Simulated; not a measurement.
# The antisite K_Pd in K2PdCl4 (P4/mmm) at charge 0, part 2 of 2

Wanted: the geometry of K_Pd at charge 0 in K2PdCl4 (P4/mmm), and the states that it brings. We take a cell of 56 host atoms with 1 Pd taken out and 1 K put in.

Plane-wave PAW DFT, PBEsol; relaxation and single points of a defect supercell.

So far: The structure; Relaxation, PBEsol; Geometry.

## 4. Single point on the relaxed structure

Level of this step: plane-wave PAW DFT, PBEsol; single point of a neutral defect supercell on the structure relaxed with PBEsol.

Defect states can disperse in a cell of this size, so the energy is taken again at a 2×2×2 shifted mesh, on the relaxed structure. This run also reports how far each state near the gap is spread, and the spin density at the nuclei.

The sampling is now a 2×2×2 shifted mesh.

Input file q0_M1.point/input.yaml:

```yaml
crystal:
  checkpoint: "../q0_M1.relax_smeared.run"
  host: checkpoint
basis:
  ecutwfc: 420
  xc_grid: 2
hamiltonian:
  xc: pbesol
kpoints:
  mp_grid: { grid: [2, 2, 2], shift: [0.5, 0.5, 0.5] }
magnetization:
  spin_polarized: true
  initial_magnetization: 1
  spin_locking: { lock_magnetization: hard }
scf:
  occupations: { method: fermi_dirac, width: 0.01 }
  max_iter: 100
output:
  forces: true
  eigenvalues: true
  charged_corrections:
    epsilon: [2.99, 2.99, 2.47]
    static_epsilon: [5.62, 5.62, 4.55]
    defect_position: [0.5, 0.5, 0.5]
  eigenstates: { localisation: true }
  populations: true
  efg: {}
  band_densities: [{ bands: [v1, v1] }, { bands: [c1, c1] }]
  write_density: true
  write_potential: true
  volumetric_format: npy
  elf: true
checkpoint:
  read: "../q0_M1.relax_smeared.run"
  write: "../q0_M1.point.run"
  compress: false
  write_wavefunctions: false
  write_every: 100000
```

On the command line:

```sh
dft run input.yaml --threads 4 --pin off --max-ram 7536MiB --backend cpu --events-out ev --progress --plain --runs-dir out
```

Numbers of over 12 decimals in the logs are rounded to 6 here.

Log:

```text
[...]
crystal.checkpoint: the structure is that of <dir>, a `relax` run, at its step 11: its result, under pbesol at a charge of 0 e; 56 atoms read, 0 with a starting moment; crystal.structure_sha256 for this input is
Pd: output.efg is read without spin–orbit coupling, which moves field gradients at and beside such atoms by some per cent and up to a factor of two; PAW files take it under magnetization.noncollinear and magnetization.spin_orbit
[...]
Crystal: 56 atoms, lattice volume = 1599.623 Å³
Basis set: ecut = 420 eV, 31131 PW (Γ), exchange–correlation on 144×144×240 points (8 copies of the dense FFT grid, shifted against one another)
Bands: 308, of which v1, the nominal top of the filled ones, is band 252 counted from 1 (251 counted from 0)
Symmetry: 1 space group operations
[...]
k-points: 4 of 8 (time reversal used)
[...]
SCF iter  17: F=-108142.647629 eV  HF=-108142.647629 eV  |F-HF|=3.32e-9  |Δ(HF+E_count)|=  1.16e-10  Δρ=2.84e-7 (↑1.16e-7 ↓2.84e-7)  dr2=6.01e-9  dr2_m=2.57e-10  M=1.000 μB ∫|m|=1.041 μB  ethr=4.72e-12  ⟨swp⟩=5.5  Hψ=10350  notcnv=0
SCF 1 converged in 17 iterations: F = -108142.647629 eV  dr2 = 6.01e-9
[...]
WARN: The input density's exchange-correlation potential varies sharply where the density is thin. Do not read a vacuum level from v_tot or v_xc, or from such a field of the output density. [...]
SCF converged after 17 iterations
Stability checked in part: among states of this total moment the steps that led to this state did not find it unstable. No probe was made; neither looks for a lower state of another moment (fixed_total_moment; see scf.lower_state_search)
Magnetization: 1.0000 μB (252.0000 up, 251.0000 down)
Absolute magnetization: 1.0405 μB (∫|ρ↑−ρ↓|, with the PAW one-centre terms)
[...]
Per-site moments (μB) at R_I (Å): [(7.337789400791032e-5, 1.307973), (7.330788340186024e-5, 1.307897), (7.375486564725295e-5, 1.307385), [... 53 left out ...]
Free energy (F): -108142.647629 eV
[...]
Internal energy: -108142.629191 eV  (E = F + TS)
E sigma→0 (E₀):  -108142.638410 eV
Entropy (-TS):   -0.018438 eV (-0.329 meV/atom)
Fermi energy:    2.512325 (↑ 3.385368, ↓ 2.512325) eV
[...]
--- Forces (eV/Å), atoms counted from 1 ---
  atom   1  K      0.00019742     0.00001057    -0.00680494
  atom   2  K      0.00017546    -0.00034029    -0.00619223
  [... 12 atoms left out ...]
  atom  15  K      0.00007890    -0.00043785     0.00048495
  atom  16  K      0.00026940    -0.00185803     0.00112675
  atom  17  K     -0.00004813    -0.00658261    -0.00112581
  atom  18  K     -0.00013627     0.00543493    -0.00062971
  [... 11 atoms left out ...]
  atom  30  K     -0.00209846     0.00075026     0.00226733
  [... 3 atoms left out ...]
  atom  34  K     -0.00145351     0.00156748     0.00913305
  [... 1 atom left out ...]
  atom  36  Cl     0.00042448    -0.00213042    -0.00644200
  [... 1 atom left out ...]
  atom  38  Cl    -0.00055821     0.00284276    -0.00790651
  atom  39  Cl     0.00062877    -0.00271585    -0.00677209
  [... 2 atoms left out ...]
  atom  42  Cl    -0.00069900     0.00032758    -0.00721827
  [... 14 atoms left out ...]
  max |Σ_I F_I| component: 1.49e-5 eV/Å
--- PAW observables at the nuclei: V_zz in 10²¹ V/m², potentials from the cell's mean, atoms counted from 1 ---
  [... 28 lines on atoms farther from the defect left out ...]
  atom  15  K  V_zz =    +0.431584   η = 0.5308   by run symmetry: allowed
            electrostatic potential = -2063.491057 V   contact ρ = 34665.274619 e/Å³   contact ρ_s (e/Å³): all electrons -0.004357, valence -0.004162
  atom  16  K  V_zz =    +0.433663   η = 0.5286   by run symmetry: allowed
[...]
atom  17  K  V_zz =    +0.450019   η = 0.4932   by run symmetry: allowed
[...]
atom  18  K  V_zz =    +0.437557   η = 0.4978   by run symmetry: allowed
[...]
atom  30  K  V_zz =    +0.716453   η = 0.3528   by run symmetry: allowed
[...]
atom  34  K  V_zz =    +3.166055   η = 0.0092   by run symmetry: allowed
[...]
atom  36  Cl V_zz =    -1.308409   η = 0.5912   by run symmetry: allowed
[...]
atom  38  Cl V_zz =    -1.310386   η = 0.5955   by run symmetry: allowed
[...]
atom  39  Cl V_zz =    -1.297658   η = 0.5907   by run symmetry: allowed
[...]
atom  42  Cl V_zz =    -1.301295   η = 0.5999   by run symmetry: allowed
[...]
--- Band table (eV; the first three rows and the last of 8) ---
[...]
[... further k-points left out ...]
--- Löwdin populations: 56 sites ---
  site symbol       q [e]    m [muB]
     0      K      8.2837    -0.0001
     1      K      8.2837    -0.0001
  [... 12 atoms left out ...]
    14      K      8.2710    -0.0002
    15      K      8.2711    -0.0002
    16      K      8.2708    -0.0003
    17      K      8.2709    -0.0003
  [... 11 atoms left out ...]
    29      K      8.2679    -0.0002
  [... 3 atoms left out ...]
    33      K      8.2817     0.0002
  [... 1 atom left out ...]
    35     Cl      7.6769     0.0494
  [... 1 atom left out ...]
    37     Cl      7.6769     0.0494
    38     Cl      7.6769     0.0494
  [... 2 atoms left out ...]
    41     Cl      7.6769     0.0494
  [... 14 atoms left out ...]
  spilling = 0.005614 (of n_electrons = 503.000000)
--- Band densities, each state counted as filled ---
  window                                       electrons  max residual (eV)  cut levels
  bands: [v1, v1]                    1.000000 + 1.000000             7.1e-9           0
  bands: [c1, c1]                    1.000000 + 1.000000             2.6e-5           0
```

Elapsed: 9.2 min, on 4 threads of Arm Neoverse V2, shared host; peak memory 6 GiB.

Under PBEsol at a 2×2×2 shifted mesh the largest force component on this structure is 0.02 eV/Å.

From eigenstates.tsv, first k-point; energies on the run's zero. The participation number counts the atoms that a state is spread over, of 56; bands count from 0.

```csv
spin,band,energy (eV),occupation,participation,largest share on,share
down,246,2.444,1.00,11.3,Pd6,0.19
down,247,2.447,1.00,9.8,Cl36,0.15
down,248,2.459,0.99,14.0,Pd20,0.15
down,249,2.499,0.79,10.4,Pd33,0.23
down,250,2.502,0.73,10.7,Pd33,0.22
down,251,2.513,0.48,16.0,Pd33,0.18
down,252,4.317,0.00,11.1,Pd5,0.20
down,253,4.381,0.00,10.6,Pd48,0.19
down,254,4.430,0.00,8.9,Pd20,0.20
down,255,4.702,0.00,9.4,Pd6,0.22
down,256,4.739,0.00,9.3,Pd47,0.20
up,246,2.392,1.00,17.7,Pd33,0.11
up,247,2.400,1.00,6.0,Cl36,0.21
up,248,2.411,1.00,17.0,Pd33,0.12
up,249,2.431,1.00,9.8,Pd33,0.18
up,250,2.443,1.00,12.3,Pd20,0.18
up,251,2.461,1.00,18.0,Pd6,0.13
up,252,4.309,0.00,11.3,Pd5,0.19
up,253,4.372,0.00,11.0,Pd48,0.18
up,254,4.410,0.00,9.9,Pd19,0.20
up,255,4.693,0.00,9.6,Pd6,0.21
up,256,4.730,0.00,9.5,Pd47,0.19
```

Löwdin populations of the atoms near the centre, and their excess over far atoms of the same element, which can also hold differences between inequivalent host sites (the log counts sites from 0):

```csv
atom,distance from the centre (Å),electrons,excess
K34,0.85,8.282,-0.003
Cl36,2.76,7.677,0.167
Cl38,2.76,7.677,0.167
Cl39,2.77,7.677,0.167
Cl42,2.77,7.677,0.167
K16,3.88,8.271,-0.013
K17,3.88,8.271,-0.013
K18,3.88,8.271,-0.013
```

The largest moments in the atoms' spheres: Pd33 0.19, Pd19 0.09, Cl38 0.04, Cl42 0.04, Cl39 0.04, Cl36 0.04 μB.

Isotropic hyperfine couplings from the contact spin densities (Fermi contact term with core polarisation, no dipolar part), the largest:

```csv
atom,isotope,distance from the centre (Å),contact spin density (e/Å³),A (MHz)
Pd19,105Pd,8.08,-0.107,3.2
Pd33,105Pd,6.99,-0.0848,2.6
Pd20,105Pd,4.21,-0.0585,1.8
Cl41,35Cl,5.61,0.0228,1.5
Cl37,35Cl,5.62,0.0227,1.5
Cl40,35Cl,5.61,0.0227,1.5
Cl35,35Cl,5.62,0.0226,1.5
Pd6,105Pd,8.16,-0.0422,1.3
Cl38,35Cl,2.76,0.0149,1.0
Cl36,35Cl,2.76,0.0149,1.0
```

Spin density in the ac plane at fractional y = 0.500, through the centre, with atoms of Pd and Cl and K within 0.45 Å of it.

Values in units of 1e-2 e/Å³, 13 rows by 16 columns, each cell a mean:
```
0.0 0.0 0.0 0.1 0.2 0.0 0.1 0.6 0.6 0.2 0.0 0.1 0.1 0.0 0.0 0.0
0.0 0.0 0.0 0.0 0.0 0.0 0.0 0.0 0.0 0.0 0.0 0.0 0.0 0.0 0.0 0.0
0.0 0.0 0.0 0.1 0.1 0.0 0.0 0.3 0.3 0.1 0.0 0.1 0.1 0.0 0.0 0.0
0.0 0.0 0.0 0.0 0.1 0.0 0.0 0.4 0.5 0.1 0.0 0.1 0.1 0.0 0.0 0.0
0.0 0.0 0.0 0.0 0.0 0.0 0.0 0.0 0.0 0.0 0.0 0.0 0.0 0.0 0.0 0.0
0.0 0.0 0.1 0.1 0.2 0.1 0.0 0.1 0.0 0.0 0.0 0.2 0.1 0.1 0.1 0.0
0.0 0.2 1.1 0.6 1.1 0.4 0.0 0.0 0.0 0.0 0.2 1.0 0.5 1.2 0.4 0.0
0.0 0.0 0.1 0.0 0.0 0.0 0.0 0.0 0.0 0.0 0.0 0.0 0.0 0.1 0.0 0.0
0.0 0.0 0.0 0.0 0.0 0.0 0.0 0.0 0.0 0.0 0.0 0.0 0.0 0.0 0.0 0.0
0.0 0.0 0.0 0.1 0.2 0.0 0.1 1.2 1.4 0.3 0.0 0.2 0.2 0.0 0.0 0.0
0.0 0.0 0.0 0.1 0.2 0.0 0.1 0.5 0.5 0.2 0.0 0.2 0.2 0.0 0.0 0.0
0.0 0.0 0.0 0.0 0.0 0.0 0.0 0.0 0.0 0.0 0.0 0.0 0.0 0.0 0.0 0.0
0.0 0.0 0.0 0.1 0.2 0.0 0.1 0.6 0.8 0.2 0.0 0.1 0.1 0.0 0.0 0.0
```
Columns run along a (9.9 Å), rows up along c (16.4 Å). Atoms in or near the plane, at fractional coordinates: Pd at (0.50, 0.00), Cl at (0.73, 0.00), Cl at (0.27, 0.00), Pd at (0.50, 0.24), Cl at (0.73, 0.24), Cl at (0.27, 0.24), K at (0.50, 0.55), Cl at (0.78, 0.50), Cl at (0.22, 0.50), Pd at (0.50, 0.75), Cl at (0.73, 0.75), Cl at (0.27, 0.75).

Valence density in the ac plane at fractional y = 0.500, through the centre, with atoms of Pd and Cl and K within 0.45 Å of it. It is the smooth field of the valence electrons, not physical close to the nuclei.

Ten steps, logarithmic in the rise over the least value, from '_' (0 e/Å³) to '@' (12 e/Å³), each cell a mean:
```
________::==++++++++----**%%@@%%++--==++++++++--..______
__________..::----::....::--==--::..::::----::..________
________________________________________________________
______________..__________......________..______________
________..::--====--::::==++**++--::::--====--..________
________::==++==++++====##@@@@%%**--==++==++++--..______
________::==++++++++----**%%@@##++--==++++++++--..______
__________..::----::....::----::......::----::..________
__________________________......________________________
__________......______..--++++==::..______....__________
______..--======--....--**######++::..::--====--::..____
____..--++++==++++--..::==****++--..::==++++==++==::____
____..::==++++++==::..____......____..--++++++++--::____
______....::--::....__________________..::----::..______
________________________________________________________
________________________________________________________
__________::------::....::====--::..::------::..________
________::==++++++++====##@@@@%%++--==++++++++--..______
________::==++++++++====##@@@@%%++--==++++++++--..______
__________::------::....--====--::..::------::..________
________________________________________________________
____________________________..__________________________
________..::--====--::::--++++==::::::--====--..________
________::==++==++++====##@@@@%%++--==++==++++--..______
```
Columns run along a (9.9 Å), rows up along c (16.4 Å). Atoms in or near the plane, at fractional coordinates: Pd at (0.50, 0.00), Cl at (0.73, 0.00), Cl at (0.27, 0.00), Pd at (0.50, 0.24), Cl at (0.73, 0.24), Cl at (0.27, 0.24), K at (0.50, 0.55), Cl at (0.78, 0.50), Cl at (0.22, 0.50), Pd at (0.50, 0.75), Cl at (0.73, 0.75), Cl at (0.27, 0.75).

ELF of down spins in the ac plane at fractional y = 0.500, through the centre, with atoms of Pd and Cl and K within 0.45 Å of it. It is the smooth field of the valence electrons, not physical close to the nuclei.

Ten even steps from '0' (0.00) to '9' (0.87), each cell a mean:
```
0003799889624555338878985100
0001478986312333224799863000
0000011110000110000111100000
0000123331001111101233310000
0002589997423444226899974100
0003798669724445348867985200
0003799889624555338878985100
0001468986312333224788752000
0000001110000111000111100000
0012344320037898610134443200
0147999984169879931699998620
0169975898238999614996699840
0168998998401342016998899730
0036788875200000014688887410
0001121110000000000011211000
0000012221001221101222210000
0001579997322443225899863000
0003799779624545338868985100
0003799779624545338878985200
0002579987312443225899863100
0000012221001111000122110000
0000123321001111001233210000
0002589997423444225899974100
0003798669724545338867985200
```
Columns run along a (9.9 Å), rows up along c (16.4 Å). Atoms in or near the plane, at fractional coordinates: Pd at (0.50, 0.00), Cl at (0.73, 0.00), Cl at (0.27, 0.00), Pd at (0.50, 0.24), Cl at (0.73, 0.24), Cl at (0.27, 0.24), K at (0.50, 0.55), Cl at (0.78, 0.50), Cl at (0.22, 0.50), Pd at (0.50, 0.75), Cl at (0.73, 0.75), Cl at (0.27, 0.75).

From the caveats of place-levels on the PBEsol run of this state at a 2×2×2 shifted mesh, each cut to its opening words:

- charge 0 (1 μB): its alignment with the host at atomic sites is doubtful: the mean over the far sites moves by +0.0546 eV from their farther parts to their nearer, more than [...]

## 5. Results

- charge: 0
- total moment: 1.00 μB, locked in the input
- energy gained in the first finished relaxation of this state as set up: 4.14 eV, from the randomly displaced start
- largest displacement from the ideal sites: 0.86 Å
- neighbours of K34: Cl 2.88, Cl 2.88, Cl 2.88, Cl 2.88, Pd 3.29, K 3.72, K 3.72, K 3.73, K 3.73 Å
- move of K34 off its site: 0.86 Å
- states at the filling edge: filled in part
- largest moment in an atom's sphere: 0.19 μB on Pd33

What this shows: At charge 0 the cell relaxes by 4.14 eV from its start (a figure that depends in part on that start) in its first finished relaxation; after the last one (PBEsol) atoms stand up to 0.86 Å from the ideal sites. place-levels (PBEsol) holds charge 0 at 1 μB, and puts (0/−1) at 0.11 eV above the valence top, with a gap of 1.53 eV. The energy fell by 4.141 eV from the randomly displaced start; against the sites as typed, K34 ends farthest off, by 0.86 Å, once the mean shift is taken out. K34 ends 0.85 Å from where it was put, so the defect's name tells the start alone. Under PBEsol at a 2×2×2 shifted mesh, some levels at the filling edge are filled in part, under a smearing of 0.01 eV. Fixed occupations did not converge here, and a width of 0.01 eV did. Limits: PBEsol makes the gap too small and tends to spread out bound carriers; spin–orbit coupling, which can matter with heavy atoms, is left out.

[Logs are printed without paths, hosts, clocks, repeated set-up lines and the standing remarks that a program may print on its own settings, such as how far it seeks lower states.]

[Hosts, paths, dates, database ids (printed as entryN), source tags and the programs' standing remarks are cut or masked in the printed files.]

[A defect's name tells the site on which it was built; relaxed atoms can leave that site.]

[For some hosts the program warned that the k-mesh of the response run may be too coarse for force constants and the static dielectric constant; such warnings are not shown here.]
